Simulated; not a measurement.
# SiC (P6_3mc): Mg_Si, q = +1

Aim: the structure, spin and electronic states of Mg_Si in SiC (P6_3mc) with charge +1. The model is a cell of 108 host atoms with 1 Si taken out and 1 Mg put in.

Method: plane-wave PAW DFT, r2SCAN; relaxation and single points of a defect supercell at fixed charge in a uniform background.

**1. The starting structure**

The cell holds 108 atoms: 53 Si, 54 C and 1 Mg. Cell: a = 9.236 Å, b = 9.236 Å, c = 15.108 Å, α = 90.0°, β = 90.0°, γ = 120.0°. It derives from SiC (space group P6_3mc). Nearest the centre at fractional (0.667, 0.667, 0.500): Mg101 at 0.00 Å, C71 at 1.89 Å, C107 at 1.89 Å, C59 at 1.89 Å, C104 at 1.89 Å, Si77 at 3.08 Å, Si53 at 3.08 Å, Si5 at 3.08 Å. The cell carries charge +1.

Screening for the image-charge correction: ε∞ = (7.09, 7.09, 7.35), ε0 = (10.43, 10.43, 10.95), computed on the host (DFPT, PBEsol, on the r2SCAN cell), and a cell off the functional's own equilibrium shifts the ionic part.

The cell's shortest repeat is 9.2 Å.

Spin is on, and the cell's moment is fixed at 1 μB.

**2. Relaxing the atoms, r2SCAN**

Each atom starts 0.05 Å or so off its site in a random direction: a symmetric start keeps its symmetry, and would miss off-centre moves and Jahn–Teller distortions. Forces are taken at one point at (¼, ¼, ¼). The cell holds 1 electron fewer than the neutral one, with a uniform background that keeps it neutral on the whole. The electron count is odd, so at least one spin is unpaired; this run locks the moment at 1 μB.

qp1_M1.relax/input.yaml reads:

```yaml
crystal:
  lattice:
    - [3.07866498, 0.0, 0.0]
    - [-1.53933249, 2.66620208, 0.0]
    - [0.0, 0.0, 15.1078644]
  atoms:
    - { symbol: Si, position: [0.33333333, 0.66666667, 0.8329854] }
    - { symbol: Si, position: [0.66666667, 0.33333333, 0.3329854] }
    - { symbol: Si, position: [0.66666667, 0.33333333, 0.66650102] }
    - { symbol: Si, position: [0.33333333, 0.66666667, 0.16650102] }
    - { symbol: Si, position: [0.0, 0.0, 0.49972248] }
    - { symbol: Si, position: [0.0, 0.0, 0.99972248] }
    - { symbol: C, position: [0.0, 0.0, 0.87436694] }
    - { symbol: C, position: [0.0, 0.0, 0.37436694] }
    - { symbol: C, position: [0.33333333, 0.66666667, 0.70799668] }
    - { symbol: C, position: [0.66666667, 0.33333333, 0.20799668] }
    - { symbol: C, position: [0.66666667, 0.33333333, 0.54152848] }
    - { symbol: C, position: [0.33333333, 0.66666667, 0.04152848] }
  supercell: [3, 3, 1]
  defects: [{ substitution: { at: 100, symbol: Mg } }]
total_charge: 1
basis:
  ecutwfc: 500
  xc_grid: 2
hamiltonian:
  xc: r2scan
  pseudopotentials: { kind: paw, paw: { folder: soft_1 } }
kpoints:
  mp_grid: { grid: [1, 1, 1], shift: [0.25, 0.25, 0.25] }
magnetization:
  spin_polarized: true
  initial_magnetization: 1
  spin_locking: { lock_magnetization: hard }
scf:
  occupations: { method: fixed }
  max_iter: 80
output:
  forces: true
  charged_corrections:
    epsilon: [7.09, 7.09, 7.35]
    static_epsilon: [10.43, 10.43, 10.95]
relax:
  f_tol: 0.02
  max_steps: 80
  random_displacement: { amplitude: 0.05, seed: 2742 }
checkpoint:
  write: "../qp1_M1.relax.run"
  compress: false
  write_wavefunctions: true
  write_every: 100000
```

On the command line:

```bash
> dft run input.yaml --threads 4 --pin off --max-ram 15073MiB --backend cpu --events-out ev --progress --plain --runs-dir out
```

Numbers of over 12 decimals in the logs are rounded to 6 here.

The log of the run:

```text
[... repeated set-up lines and file paths are left out, and long positions are rounded to six places ...]
Warning: This run holds its total moment fixed (magnetization.spin_locking.lock_magnetization: hard) and mixes its density by anderson or broyden (scf.mixing.algorithm, typed or taken by auto). [...]
Engine: dft, x86_64-unknown-linux-gnu
Pseudopotentials: kind: paw
Pseudopotential: Si, paw, valence charge 4, recommended cutoff 500 eV (meta_gga), soft_1/Si.paw
Pseudopotential: C, paw, valence charge 4, recommended cutoff 500 eV (meta_gga), soft_1/C.paw
Pseudopotential: Mg, paw, valence charge 10, recommended cutoff 500 eV (meta_gga), soft_1/Mg.paw
Functional definition: r2SCAN
  parameter k0 = 0.174
  parameter k1 = 0.065
  parameter a1 = 4.9479
  exchange = r2scan_x(k0 = k0, k1 = k1, a1 = a1)
  correlation = r2scan_c
Crystal: 108 atoms, lattice volume = 1116.095 Å³
Basis set: ecut = 500 eV, 28399 PW (Γ), exchange–correlation on 144×144×240 points (8 copies of the dense FFT grid, shifted against one another)
Bands: 327, of which v1, the nominal top of the filled ones, is band 219 counted from 1 (218 counted from 0)
Symmetry: 1 space group operations
k-points: 1
Non-local potential: Si, projectors of the file, l = 0: 2, l = 1: 2, l = 2: 1
Non-local potential: C, projectors of the file, l = 0: 2, l = 1: 2, l = 2: 1
Non-local potential: Mg, projectors of the file, l = 0: 3, l = 1: 2, l = 2: 1
PAW form: soft (Blöchl's): semilocal exchange-correlation on the pseudo side does not see the compensation charge
PAW frozen core: Si, regenerated for the run's functional (the file was generated under x = pbe(κ = 0.804, μ = 0.219515), c = pbe(β = 0.066725))
PAW frozen core: C, regenerated for the run's functional (the file was generated under x = pbe(κ = 0.804, μ = 0.219515), c = pbe(β = 0.066725))
PAW frozen core: Mg, regenerated for the run's functional (the file was generated under x = pbe(κ = 0.804, μ = 0.219515), c = pbe(β = 0.066725))
PAW one-centre angular grid: Si, 302 points (default); XC on 160 Gauss nodes
PAW one-centre angular grid: C, 302 points (default); XC on 219 of its mesh's 2255 points in the sphere
PAW one-centre angular grid: Mg, 302 points (default); XC on 224 Gauss nodes
Initial density: superposition of atomic densities (chi_scale 0.1, normalization cell, long waves kept (reshape's long-wave potential 0.42 eV rms))
Starting moments: Σ|m| = 1 μB on 108 of 108 sites
Initial wavefunctions: pseudopotential atomic-orbital guess
Functional: x = r2scan, c = r2scan; τ floored in thin density (d = 2e-4 eV/Å³)
SCF iter   1: F=—  HF=-49499.480958 eV  |F-HF|=—  |Δ(HF+E_count)|=         —  Δρ=7.25e-2 (↑7.25e-2 ↓7.18e-2)  dr2=3.19e2  dr2_τ=7.39e0  dr2_m=1.26e-2  M=1.000 μB ∫|m|=1.004 μB  β_m=1.20  ethr=3.10e-3  ⟨swp⟩=5.0  Hψ=2216  notcnv=0  defer=210
preconditioner: auto → Resta (q_TF=auto, 2.334 Å⁻¹)  ε∞=3.8  [insulator: Δε(μ)=0.069 eV  Ē_g=13.648 eV  n_scr=244 (ndim 8)  ℏωp=23.0 eV  f_vac=0.000  ε∞_Penn≈3.8]
spin=Collinear: Resta preconditioning applied to the charge; magnetization (m = ρ↑ − ρ↓) channel mixes plain (no charge-response kernel on spin).
SCF iter   2: F=—  HF=-49439.014465 eV  |F-HF|=—  |Δ(HF+E_count)|=    6.05e1  Δρ=4.19e-2 (↑4.19e-2 ↓4.19e-2)  dr2=9.55e1  dr2_τ=4.46e-1  dr2_m=5.15e-2  M=1.000 μB ∫|m|=1.230 μB  β_m=1.20  ethr=3.10e-3  ⟨swp⟩=3.0  Hψ=1112  notcnv=0  defer=210  κ⁻¹=1.0e0(r=1)
SCF iter   3: F=—  HF=-49421.721113 eV  |F-HF|=—  |Δ(HF+E_count)|=    1.73e1  Δρ=1.85e-2 (↑1.83e-2 ↓1.85e-2)  dr2=1.34e1  dr2_τ=6.50e-2  dr2_m=1.24e-2  M=1.000 μB ∫|m|=1.473 μB  β_m=1.20  ethr=3.10e-3  ⟨swp⟩=3.0  Hψ=894  notcnv=0  defer=212  κ⁻¹=1.1e-1(r=2)
SCF iter   4: F=—  HF=-49421.975754 eV  |F-HF|=—  |Δ(HF+E_count)|=   2.55e-1  Δρ=1.06e-2 (↑1.06e-2 ↓1.05e-2)  dr2=3.00e0  dr2_τ=2.04e-2  dr2_m=2.85e-3  M=1.000 μB ∫|m|=1.710 μB  β_m=1.20  ethr=3.06e-3  ⟨swp⟩=3.0  Hψ=1071  notcnv=0  defer=212  κ⁻¹=1.4e-2(r=3)
SCF iter   5: F=—  HF=-49422.332576 eV  |F-HF|=—  |Δ(HF+E_count)|=   3.57e-1  Δρ=6.67e-3 (↑6.62e-3 ↓6.67e-3)  dr2=1.17e0  dr2_τ=8.69e-3  dr2_m=2.11e-3  M=1.000 μB ∫|m|=1.720 μB  β_m=1.20  ethr=6.87e-4  ⟨swp⟩=2.0  Hψ=454  notcnv=0  defer=213  κ⁻¹=4.1e-3(r=4)
SCF iter   6: F=—  HF=-49422.524496 eV  |F-HF|=—  |Δ(HF+E_count)|=   1.92e-1  Δρ=1.58e-3 (↑1.50e-3 ↓1.58e-3)  dr2=1.04e-1  dr2_τ=7.75e-4  dr2_m=8.80e-4  M=1.000 μB ∫|m|=1.743 μB  β_m=1.20  ethr=2.67e-4  ⟨swp⟩=2.5  Hψ=830  notcnv=0  defer=213  κ⁻¹=4.9e-4(r=5)
SCF iter   7: F=—  HF=-49422.535658 eV  |F-HF|=—  |Δ(HF+E_count)|=   1.12e-2  Δρ=7.11e-4 (↑7.11e-4 ↓6.61e-4)  dr2=1.44e-2  dr2_τ=2.52e-4  dr2_m=7.71e-4  M=1.000 μB ∫|m|=1.868 μB  β_m=1.20  ethr=2.39e-5  ⟨swp⟩=3.0  Hψ=786  notcnv=0  defer=213  κ⁻¹=1.8e-4(r=6)
SCF iter   8: F=—  HF=-49422.540159 eV  |F-HF|=—  |Δ(HF+E_count)|=   4.50e-3  Δρ=5.12e-4 (↑4.87e-4 ↓5.12e-4)  dr2=7.10e-3  dr2_τ=6.66e-5  dr2_m=2.86e-4  M=1.000 μB ∫|m|=1.927 μB  β_m=1.20  ethr=3.30e-6  ⟨swp⟩=2.5  Hψ=789  notcnv=0  defer=213  κ⁻¹=1.3e-5(r=7)
SCF iter   9: F=—  HF=-49422.542477 eV  |F-HF|=—  |Δ(HF+E_count)|=   2.32e-3  Δρ=2.95e-4 (↑2.42e-4 ↓2.95e-4)  dr2=1.99e-3  dr2_τ=2.40e-5  dr2_m=1.65e-4  M=1.000 μB ∫|m|=1.996 μB  β_m=1.20  ethr=1.62e-6  ⟨swp⟩=2.5  Hψ=1066  notcnv=0  defer=213  κ⁻¹=2.4e-6(r=8)
SCF iter  10: F=—  HF=-49422.543796 eV  |F-HF|=—  |Δ(HF+E_count)|=   1.32e-3  Δρ=2.03e-4 (↑1.16e-4 ↓2.03e-4)  dr2=1.21e-3  dr2_τ=1.15e-5  dr2_m=9.58e-5  M=1.000 μB ∫|m|=2.038 μB  β_m=1.20  ethr=4.56e-7  ⟨swp⟩=2.5  Hψ=888  notcnv=0  defer=213  κ⁻¹=2.6e-6(r=8)
SCF iter  11: F=—  HF=-49422.544236 eV  |F-HF|=—  |Δ(HF+E_count)|=   4.40e-4  Δρ=1.11e-4 (↑8.11e-5 ↓1.11e-4)  dr2=3.39e-4  dr2_τ=2.71e-6  dr2_m=2.73e-5  M=1.000 μB ∫|m|=2.065 μB  β_m=1.20  ethr=2.76e-7  ⟨swp⟩=2.0  Hψ=887  notcnv=0  defer=213  κ⁻¹=9.5e-6(r=8)
SCF iter  12: F=—  HF=-49422.544541 eV  |F-HF|=—  |Δ(HF+E_count)|=   3.05e-4  Δρ=6.44e-5 (↑4.84e-5 ↓6.44e-5)  dr2=1.30e-4  dr2_τ=7.99e-7  dr2_m=7.05e-6  M=1.000 μB ∫|m|=2.092 μB  β_m=1.20  ethr=7.75e-8  ⟨swp⟩=3.0  Hψ=897  notcnv=0  defer=213  κ⁻¹=1.4e-5(r=8)
SCF iter  13: F=—  HF=-49422.544633 eV  |F-HF|=—  |Δ(HF+E_count)|=   9.23e-5  Δρ=3.33e-5 (↑2.84e-5 ↓3.33e-5)  dr2=3.74e-5  dr2_τ=2.12e-7  dr2_m=1.66e-6  M=1.000 μB ∫|m|=2.103 μB  β_m=1.20  ethr=2.97e-8  ⟨swp⟩=2.5  Hψ=896  notcnv=0  defer=213  κ⁻¹=1.0e-5(r=8)
SCF iter  14: F=—  HF=-49422.544659 eV  |F-HF|=—  |Δ(HF+E_count)|=   2.64e-5  Δρ=1.18e-5 (↑1.16e-5 ↓1.18e-5)  dr2=4.64e-6  dr2_τ=2.99e-8  dr2_m=7.20e-8  M=1.000 μB ∫|m|=2.107 μB  β_m=1.20  ethr=2.29e-9  ⟨swp⟩=3.0  Hψ=2222  notcnv=0  κ⁻¹=3.7e-5(r=8)
[...]
SCF iter   3: F=—  HF=-49428.257886 eV  |F-HF|=—  |Δ(HF+E_count)|=   2.36e-6  Δρ=6.06e-5 (↑6.06e-5 ↓6.00e-5)  dr2=1.84e-4  dr2_τ=9.66e-7  dr2_m=3.45e-6  M=1.000 μB ∫|m|=2.536 μB  β_m=1.20  ethr=1.54e-7  ⟨swp⟩=2.0  Hψ=863  notcnv=0  defer=205  κ⁻¹=2.3e-1(r=2)
SCF iter   4: F=—  HF=-49428.257863 eV  |F-HF|=—  |Δ(HF+E_count)|=   2.22e-5  Δρ=3.15e-5 (↑3.08e-5 ↓3.15e-5)  dr2=3.86e-5  dr2_τ=2.10e-7  dr2_m=1.92e-7  M=1.000 μB ∫|m|=2.541 μB  β_m=1.20  ethr=4.21e-8  ⟨swp⟩=2.0  Hψ=887  notcnv=0  defer=204  κ⁻¹=2.8e-2(r=3)
SCF iter   5: F=—  HF=-49428.257428 eV  |F-HF|=—  |Δ(HF+E_count)|=   4.35e-4  Δρ=1.58e-5 (↑1.58e-5 ↓1.49e-5)  dr2=8.88e-6  dr2_τ=5.05e-8  dr2_m=5.69e-8  M=1.000 μB ∫|m|=2.541 μB  β_m=1.20  ethr=8.83e-9  ⟨swp⟩=2.0  Hψ=887  notcnv=0  defer=204  κ⁻¹=5.1e-3(r=4)
SCF iter   6: F=—  HF=-49428.257431 eV  |F-HF|=—  |Δ(HF+E_count)|=   3.29e-6  Δρ=7.11e-6 (↑6.54e-6 ↓7.11e-6)  dr2=1.47e-6  dr2_τ=1.09e-8  dr2_m=3.69e-8  M=1.000 μB ∫|m|=2.542 μB  β_m=1.20  ethr=2.03e-9  ⟨swp⟩=2.0  Hψ=887  notcnv=0  defer=204  κ⁻¹=1.5e-3(r=5)
SCF iter   7: F=—  HF=-49428.257432 eV  |F-HF|=—  |Δ(HF+E_count)|=   5.00e-7  Δρ=3.37e-6 (↑3.11e-6 ↓3.37e-6)  dr2=3.22e-7  dr2_τ=1.90e-9  dr2_m=5.10e-9  M=1.000 μB ∫|m|=2.542 μB  β_m=1.20  ethr=3.35e-10  ⟨swp⟩=2.0  Hψ=887  notcnv=0  defer=204  κ⁻¹=4.4e-4(r=6)
SCF iter   8: F=-49428.257432 eV  HF=-49428.257432 eV  |F-HF|=4.73e-8  |Δ(HF+E_count)|=   9.80e-8  Δρ=1.58e-6 (↑1.58e-6 ↓1.51e-6)  dr2=6.41e-8  dr2_τ=4.87e-10  dr2_m=7.60e-10  M=1.000 μB ∫|m|=2.542 μB  ethr=2.29e-11  ⟨swp⟩=4.0  Hψ=1781  notcnv=0
SCF 7 converged in 8 iterations: F = -49428.257432 eV  dr2 = 6.41e-8
relax step   7: F+E_penalty+E_count = -49428.25743179 eV  Δ(F+E_penalty+E_count) = -5.171e-4 eV  max|allowed force component| = 9.049e-3 eV/Å  Δτ_max = 0.0075 Å  (8 SCF iters, accepted)
NSCF: frozen V_eff on 1 k-points
the band table was solved once a step of the walk had ended and its energy, with any forces and stress, was formed, with the checks that follow a solve (3471 applications of the Hamiltonian). They found nothing against the state; [...]
iter 1 solved again at ethr=1.47e-11 eV; its pass at ethr=3.10e-3 eV (dr2=6.41e-8 eV) is discarded
SCF iter   1: F=—  HF=-49428.257432 eV  |F-HF|=—  |Δ(HF+E_count)|=         —  Δρ=1.58e-6 (↑1.58e-6 ↓1.51e-6)  dr2=6.41e-8  dr2_τ=4.87e-10  dr2_m=7.60e-10  M=1.000 μB ∫|m|=2.542 μB  β_m=1.20  ethr=1.47e-11  ⟨swp⟩=1.0  Hψ=1822  notcnv=0
SCF iter   2: F=-49428.257432 eV  HF=-49428.257432 eV  |F-HF|=2.93e-8  |Δ(HF+E_count)|=   2.73e-8  Δρ=1.14e-6 (↑1.14e-6 ↓1.13e-6)  dr2=3.45e-8  dr2_τ=2.27e-10  dr2_m=9.57e-11  M=1.000 μB ∫|m|=2.542 μB  ethr=1.47e-11  ⟨swp⟩=3.0  Hψ=1342  notcnv=0
SCF 8 converged in 2 iterations: F = -49428.257432 eV  dr2 = 3.45e-8
NSCF: frozen V_eff on 1 k-points
the band table was solved once a step of the walk had ended and its energy, with any forces and stress, was formed, with the checks that follow a solve (2127 applications of the Hamiltonian). They found nothing against the state; [...]
SCF converged after 2 iterations
Stability not checked: this state was not tested for a lower state beside it, because the mixer in use, unlike msr1, does not test its closes by its own steps (another_mixer; see scf.mixing.algorithm and scf.lower_state_search)
Magnetization: 1.0000 μB (219.0000 up, 218.0000 down)
Absolute magnetization: 2.5477 μB (∫|ρ↑−ρ↓|, with the PAW one-centre terms)
Spin contamination: 0.5955 ħ² per cell (⟨S²⟩ above its minimum at these occupations)
Per-site moments (μB) at R_I (Å): [(4.7955903137965276e-5, 0.775297), (-0.000334707, 0.776121), (-4.900582698377854e-5, 0.775717), [... 105 left out ...]
Free energy (F): -49428.257432 eV
Harris-Foulkes:  -49428.257432 eV  (|F-HF|=2.93e-8)
Internal energy: -49428.257432 eV  (E = F + TS)
E sigma→0 (E₀):  -49428.257432 eV
Fermi energy:    9.101281 (↑ 9.101281, ↓ 9.041095) eV
--- Per-component energies (eV) ---
  E_band       = 1018.281624
  E_kinetic    = 7223.380937
  E_local      = -6944.557755  (includes V_loc(G=0)·N_el)
  E_nonlocal   = 2555.676849
  E_hartree    = 2390.033715
  E_xc         = -5440.094664
  E_vxc        = -6332.549921  (∫ρ·V_xc dr)
  E_paw        = -33259.178514  (= ΣΔE_a)
  E_vpaw       = -559.173597  (= ΣTr[D̂ρ^β])
  E_aug_tail   = 0.000760  (compensation charges beyond the density's cutoff)
  E_vtau       = 295.436267  (kinetic-family band-sum trace: ∫τ·v_τ [+ j·A + Jᵃ·Aᵃ] dr)
  E_ewald      = -15948.103807
  E_core_change = -5.414952  (= ΣΔE_core)
  E_smearing   = -0.000000  (= −TS)
  E_closure    = 0.000000  (closes the sum)
  E_deformation_potential = 18.073644  (in the stress; not in F)
  Σ components = -49428.257432   (vs F -49428.257432, Δ=0.00e0)
--- Forces (eV/Å), atoms counted from 1 ---
  atom   1  Si     0.00131990    -0.00044281    -0.00047192
  atom   2  Si     0.00454396    -0.00112876     0.00016722
  [... 2 atoms left out ...]
  atom   5  Si    -0.00209280     0.00885319    -0.00243498
  [... 47 atoms left out ...]
  atom  53  Si    -0.00025730    -0.00301566     0.00206679
  [... 5 atoms left out ...]
  atom  59  C      0.00007901     0.00434579    -0.00593348
  [... 5 atoms left out ...]
  atom  65  Si    -0.00597684     0.00704856     0.00284089
  [... 5 atoms left out ...]
  atom  71  C      0.00617504    -0.00462145    -0.00581264
  [... 5 atoms left out ...]
  atom  77  Si    -0.00909350     0.00560611     0.00152770
  [... 11 atoms left out ...]
  atom  89  Si    -0.00224672    -0.00600501    -0.00001490
  [... 11 atoms left out ...]
  atom 101  Mg    -0.00362651     0.00190913     0.00318170
  [... 2 atoms left out ...]
  atom 104  C      0.00125774     0.00061736     0.00298862
  [... 2 atoms left out ...]
  atom 107  C     -0.00118402    -0.00196767    -0.00591587
  [... 1 atom left out ...]
  max |Σ_I F_I| component: 5.80e-2 eV/Å
--- Charged-cell corrections in eV (Makov–Payne, q = +1.000 e, ε = [10.430, 10.430, 10.950]) ---
  F (periodic)     = -49428.257432  (uncorrected; the corrections below are reported, never added to it)
  E_corr1          = +0.166523  (monopole, q²α_M/2ε̄L, of the cell on which ε is isotropic)
  F Makov-Payne    = -49428.090909  (F + E_corr1; no measured alignment; for a localised charge, not one spread in a band: unchecked)
  no potential alignment in this run, which stands beside a crystal: run the host's input off dft write-host-input, and read the two finished runs by dft place-levels (neither reads a slab, a wire or a sheet, whose cell leaves a vacuum)
--- Band table (eV) ---
  k-point 0 ↑: bands = ["-67.6122", "-32.7439", "-32.7340", "-32.7209", [... 319 left out ...] "18.1317", "18.1757", "18.1962", "18.2144"]
  k-point 0 ↓: bands = ["-67.6014", "-32.7360", "-32.7119", "-32.6980", [... 319 left out ...] "18.1375", "18.1862", "18.2027", "18.2237"]
--- Relaxed structure (7 steps of the walk, 7 accepted, 0 SCFs on fresh bases) ---
  F+E_penalty+E_count = -49428.25743179 eV   max|allowed force component| = 9.049e-3 eV/Å
  atoms:
    - { symbol: Si, position: [0.111109, 0.221148, 0.833486] }
    - { symbol: Si, position: [0.221856, 0.110964, 0.332558] }
    [... 2 atoms left out ...]
    - { symbol: Si, position: [0.002489, 0.003134, 0.499395] }
    [... 47 atoms left out ...]
    - { symbol: Si, position: [0.331709, 0.331788, 0.499775] }
    [... 5 atoms left out ...]
    - { symbol: C, position: [0.543067, 0.421235, 0.546084] }
    [... 5 atoms left out ...]
    - { symbol: Si, position: [0.329684, 0.664040, 0.498924] }
    [... 5 atoms left out ...]
    - { symbol: C, position: [0.541484, 0.790358, 0.546802] }
    [... 5 atoms left out ...]
    - { symbol: Si, position: [0.667564, 0.002415, 0.498919] }
    [... 11 atoms left out ...]
    - { symbol: Si, position: [0.666915, 0.333034, 0.499145] }
    [... 11 atoms left out ...]
    - { symbol: Mg, position: [0.668307, 0.667234, 0.499665] }
    [... 2 atoms left out ...]
    - { symbol: C, position: [0.666076, 0.666610, 0.359689] }
    [... 2 atoms left out ...]
    - { symbol: C, position: [0.917182, 0.792409, 0.547117] }
    [... 1 atom left out ...]
```

Run time: 9.2 min. Hardware: 4 threads of Intel Xeon Platinum 8259CL at 2.50GHz (Skylake/Cascade Lake), shared host; peak memory 5.4 GiB; 36 min of CPU time.

Step by step:

```csv
step,energy less that of the first step (eV),largest force component (eV/Å)
1,0.0000,5.2732
2,-4.1621,2.3911
3,-5.5828,1.3431
4,-5.6964,0.2432
5,-5.7108,0.0682
6,-5.7123,0.0353
7,-5.7128,0.0090
```

The atoms that moved most (Å, from the sites as typed, ahead of the random displacement, the mean shift of all atoms taken out):

```csv
atom,dx,dy,dz,length
C107,0.194,0.122,0.081,0.243
C71,-0.188,0.105,0.076,0.228
C104,-0.005,0.004,-0.225,0.225
C59,-0.008,-0.181,0.065,0.192
Si99,0.012,0.004,0.038,0.040
Si62,-0.029,0.017,-0.022,0.040
Si98,0.020,0.020,-0.024,0.037
C33,0.019,0.010,0.030,0.037
```

The largest force component ends at 0.0090 eV/Å, within the tolerance of 0.02 eV/Å. The energy fell by 5.71 eV, counted from the randomly displaced start.

Neighbours of Mg101 at the end:

```csv
atom,distance (Å)
C59,2.089
C104,2.115
C107,2.116
C71,2.122
Si29,3.073
Si89,3.080
Si5,3.094
Si77,3.099
Si53,3.104
Si98,3.106
Si65,3.113
Si99,3.117
Si51,3.117
Si50,3.119
Si62,3.121
Si63,3.126
```

(Continued in part 2 of 2.)

[Logs are printed without paths, hosts, clocks, repeated set-up lines and the standing remarks that a program may print on its own settings, such as how far it seeks lower states.]

[Hosts, paths, dates, database ids (printed as entryN), source tags and the programs' standing remarks are cut or masked in the printed files.]

[A defect's name tells the site on which it was built; relaxed atoms can leave that site.]

[For some hosts the program warned that the k-mesh of the response run may be too coarse for force constants and the static dielectric constant; such warnings are not shown here.]
